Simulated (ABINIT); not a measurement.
# A GW chain in ABINIT: KCl (Pm-3m), part 3 of 3

Aim: the G0W0 gap of KCl (Pm-3m) on LDA, step by step.

ABINIT 10.8.3; LDA and many-body steps on it, plane waves. Known limits of the many-body steps: not at the basis limit; coarse k mesh.

So far. Step 4 (Empty states on the mesh, 4×4×4 mesh, 82 bands): On this mesh the gap is 4.364 eV. Step 5 (Screening, 4×4×4 mesh, 76 bands, screening to 130.6 eV): Local fields lower ε∞ by 15 %. On a Γ-centred mesh this coarse the value itself is usually too large, while a short band sum pulls it down.

### 6. Self-energy, 4×4×4 mesh, 76 bands, screening to 130.6 eV

The self-energy is evaluated for the states that the input lists, and the levels follow from it, in one-shot runs by the linearised quasiparticle equation.

This step: G0W0 on LDA, plane waves, norm-conserving pseudopotentials.

run.abi

```
acell 3*1.0 Angstrom
rprim 
  3.839196000000 0.000000000000 0.000000000000
  0.000000000000 3.839196000000 0.000000000000
  0.000000000000 0.000000000000 3.839196000000
ntypat 2
znucl 19 17
natom 2
typat 1 2
xred 
  0.000000000000 0.000000000000 0.000000000000
  0.500000000000 0.500000000000 0.500000000000
pp_dirpath "pseudos"
pseudos "K.upf, Cl.upf"
ecut 32
ngkpt 4 4 4
nshiftk 1
shiftk 0 0 0
kptopt 1
chksymbreak 0
istwfk *1
occopt 1
irdwfk 1
optdriver 4
nband 76
gwcalctyp 0
ecutsigx 32
symsigma 1
nkptgw 2
kptgw 
  0.5000000000 0.5000000000 0.0000000000
  0.0000000000 0.0000000000 0.0000000000
bdgw 
  6 10
  6 11
ecuteps 4.8
irdscr 1
ppmodel 1
indata_prefix "in"
outdata_prefix "out"
tmpdata_prefix "tmp"
```

Launch:

```console
$ OMP_NUM_THREADS=1 mpirun -n 4 abinit run.abi > log
```

Numbers of over 12 decimals in the logs are rounded to 6 here.

The program printed:

```text
.Version 10.8.3 of ABINIT. v10.8.2 released Aug 2026.

 Symmetries : space group Pm -3 m (#221); Bravais cP (primitive cubic)
[... echo of the input left out ...]
== DATASET  1 ==================================================================
-   mpi_nproc: 4, omp_nthreads: 1 (-1 if OMP is not activated)

--- !DatasetInfo
iteration_state: {dtset: 1, }
dimensions: {natom: 2, nkpt: 10, mband: 76, nsppol: 1, nspinor: 1, nspden: 1, mpw: 3362, }
cutoff_energies: {ecut:  32.0, pawecutdg:  -1.0, }
electrons: {nelect:   1.60000000E+01, charge:   0.00000000E+00, occopt:   1.00000000E+00, tsmear:   1.00000000E-02, }

 SIGMA: Calculation of the GW corrections

 Based on a program developped by R.W. Godby, V. Olevano, G. Onida, and L. Reining.
 Incorporated in ABINIT by V. Olevano, G.-M. Rignanese, and M. Torrent.
.Using double precision arithmetic ; gwpc =  8

[... cell and pseudopotentials left out ...]
--------------------------------------------------------------------------------

 ==== K-mesh for the wavefunctions ====
 Number of points in the irreducible wedge :    10
[... list of points left out ...]
 Together with 48 symmetry operations and time-reversal symmetry
 yields    64 points in the full Brillouin Zone.

 ==== Q-mesh for screening function ====
 Number of points in the irreducible wedge :    10
[... list of points left out ...]
 Together with 48 symmetry operations and time-reversal symmetry
 yields    64 points in the full Brillouin Zone.

 vcoul_init : cutoff-mode = AUXILIARY_FUNCTION
 q-points for optical limit:   1
     1)      0.000010    0.000020    0.000030
 setmesh: FFT mesh size selected  =    40x   40x   40
          total number of points  =        64000

 Number of electrons calculated from density =   16.0000; Expected =   16.0000
 average of density, n =  0.041899
 r_s =    1.7861
 omega_plasma =   19.7450 [eV]

 === KS Band Gaps ===
  >>>> For spin  1
   Minimum direct gap =   4.5754 [eV], located at k-point      :   0.0000  0.0000  0.0000
   Fundamental gap    =   4.3641 [eV], Top of valence bands at :   0.5000  0.5000  0.0000
                                       Bottom of conduction at :   0.0000  0.0000  0.0000
 SIGMA fundamental parameters:
 PLASMON POLE MODEL  1
 number of plane-waves for SigmaX                 3287
 number of plane-waves for SigmaC and W            179
 number of plane-waves for wavefunctions          3287
 number of bands                                    76
 number of independent spin polarizations            1
 number of spinorial components                      1
 number of k-points in IBZ                          10
 number of q-points in IBZ                          10
 number of symmetry operations                      48
 number of k-points in BZ                           64
 number of q-points in BZ                           64
 number of frequencies for dSigma/dE                 9
 frequency step for dSigma/dE [eV]                0.25
 number of omega for Sigma on real axis              0
 max omega for Sigma on real axis  [eV]           0.00
 zcut for avoiding poles [eV]                     0.10

 EPSILON^-1 parameters (SCR file):
 dimension of the eps^-1 matrix on file            179
 dimension of the eps^-1 matrix used               179
 number of plane-waves for wavefunctions          3287
 number of bands                                    76
 number of q-points in IBZ                          10
 number of frequencies                               2
 number of real frequencies                          1
 number of imag frequencies                          1

 matrix elements of self-energy operator (all in [eV])

 Perturbative Calculation

--- !SelfEnergy_ee
iteration_state: {dtset: 1, }
kpoint     : [   0.500,    0.500,    0.000, ]
spin       : 1
KS_gap     :    5.807
QP_gap     :    9.155
Delta_QP_KS:    3.348
data: !SigmaeeData |
     Band     E0 <VxcDFT>   SigX SigC(E0)      Z dSigC/dE  Sig(E)    E-E0       E
        6  -0.527 -13.141 -17.932   2.428   0.799  -0.251 -15.029  -1.888  -2.415
        7  -0.527 -13.141 -17.932   2.428   0.799  -0.251 -15.029  -1.888  -2.415
        8   0.708 -14.212 -18.713   2.292   0.801  -0.248 -15.982  -1.769  -1.061
        9   6.515  -8.500  -3.630  -3.041   0.863  -0.158  -6.921   1.579   8.094
       10   7.678  -9.675  -4.394  -3.100   0.859  -0.164  -7.802   1.873   9.551

--- !SelfEnergy_ee
iteration_state: {dtset: 1, }
kpoint     : [   0.000,    0.000,    0.000, ]
spin       : 1
KS_gap     :    4.575
QP_gap     :    7.635
Delta_QP_KS:    3.060
data: !SigmaeeData |
     Band     E0 <VxcDFT>   SigX SigC(E0)      Z dSigC/dE  Sig(E)    E-E0       E
        6   0.497 -14.027 -18.565   2.304   0.801  -0.248 -15.817  -1.790  -1.293
        7   0.497 -14.027 -18.565   2.304   0.801  -0.248 -15.817  -1.790  -1.293
        8   0.497 -14.027 -18.565   2.304   0.801  -0.248 -15.817  -1.790  -1.293
        9   5.072  -8.504  -3.956  -3.071   0.860  -0.162  -7.234   1.270   6.342
       10   6.950  -8.940  -3.847  -3.016   0.863  -0.159  -7.149   1.791   8.741
       11   6.950  -8.940  -3.847  -3.016   0.863  -0.159  -7.149   1.791   8.741

== END DATASET(S) ==============================================================
================================================================================

 -outvars: echo values of variables after computation  --------
           etotal      0.0000000000E+00
            nband          76
             nkpt          10
          spgroup         221
 [... the other variables as echoed above ...]

 Calculation completed.
```

Elapsed: 7.3 s, on 4 MPI ranks of Arm Neoverse V1, shared host; peak memory 0.64 GiB; 29 s of CPU time.

Numbers from this step:

| Item | Value |
| --- | --- |
| G0W0 gap on the points computed | 7.403 eV |
| starting gap on the mesh | 4.364 eV |
| k of the valence top | 0.5, 0.5, 0 |
| k of the conduction bottom | 0, 0, 0 |
| Z at the valence top | 0.801 |
| Z at the conduction bottom | 0.86 |
| least direct G0W0 gap on the computed points | 7.635 eV |

The gap on the mesh goes from 4.36 eV to 7.40 eV, a correction of +3.04 eV.

Limits: finite bands, cutoff and mesh; coarse k mesh. v1 is the top filled band, c1 the lowest empty one. Levels before and after the correction, in eV, zero at the valence-band top of each column:

|  | conduction bottom | valence top |
| --- | --- | --- |
| Kohn-Sham | 4.36 | 0.00 |
| G0W0 | 7.40 | 0.00 |

|  | level | energy (eV) |
| --- | --- | --- |
| Kohn-Sham | (0.5 0.5 0) v3-v2 | -1.235 |
| Kohn-Sham | (0.5 0.5 0) v1 | 0.000 |
| Kohn-Sham | (0.5 0.5 0) c1 | 5.807 |
| Kohn-Sham | (0.5 0.5 0) c2 | 6.971 |
| Kohn-Sham | Γ v3-v1 | -0.211 |
| Kohn-Sham | Γ c1 | 4.364 |
| Kohn-Sham | Γ c2-c3 | 6.243 |
| G0W0 | (0.5 0.5 0) v3-v2 | -1.354 |
| G0W0 | (0.5 0.5 0) v1 | 0.000 |
| G0W0 | (0.5 0.5 0) c1 | 9.155 |
| G0W0 | (0.5 0.5 0) c2 | 10.612 |
| G0W0 | Γ v3-v1 | -0.232 |
| G0W0 | Γ c1 | 7.403 |
| G0W0 | Γ c2-c3 | 9.802 |

### 7. Where the time went

Times are wall times on 4 MPI ranks of Arm Neoverse V1, shared host, good to a factor of about two.

| step | time | share | memory (GiB) |
| --- | --- | --- | --- |
| ground state | 8.5 s | 13 % | 0.29 |
| bands along the symmetry lines | 14 s | 22 % | 0.28 |
| empty states on the mesh | 21 s | 33 % | 0.3 |
| screening | 13 s | 20 % | 0.62 |
| self-energy | 7.3 s | 12 % | 0.64 |

### 8. Results

* LDA gap: 4.36 eV, indirect
* G0W0 gap on the mesh: 7.40 eV
* GW settings: 4×4×4 mesh, 76 bands, screening to 130.6 eV, Godby-Needs plasmon pole
* known limits: not at the basis limit; coarse k mesh

G0W0 moves the gap on the mesh from 4.36 eV to 7.40 eV (+3.04 eV), with Z of 0.80 and 0.86 at the edges. Local fields lower the RPA ε∞ on this mesh from 2.98 to 2.53; a Γ-centred mesh this coarse tends to raise both, most where the direct gap is narrow, while a short band sum lowers them. Only 2 of the mesh's irreducible points were corrected, so a valley elsewhere could overtake. The dearest step here is «empty states on the mesh». Bands and cutoff are finite, so the gap is not at the basis limit. The miss can reach some tenths of an eV and take either sign; the mesh is an error of its own. In the G0W0 run levels were corrected at 2 k points alone, so a gap called «on the mesh» is the least over those, and an edge elsewhere would be missed. The 4×4×4 mesh is coarse for this cell, which bears on the long-range parts of exchange and screening.

[Paths, hosts, dates, memory and timing lines, banners, echoed tables and standing remarks are left out of the program output.]

[Logs are printed without paths, hosts, clocks, repeated set-up lines and the standing remarks that a program may print on its own settings, such as how far it seeks lower states.]

[Runs of the session that timed out or met a known fault of the program may be left out.]

[Hosts, paths, dates, database ids (printed as entryN), source tags and the programs' standing remarks are cut or masked in the printed files.]

[G0W0 gaps are taken among the corrected bands and points alone; a level outside them can change the order at an edge.]

[Where the unnamed code stands beside ABINIT at settings called matched, ABINIT's density can come from a denser mesh and the files from another edition; pairs whose starting gaps differed by over 0.03 eV were left out, so agreement reads better than it is.]
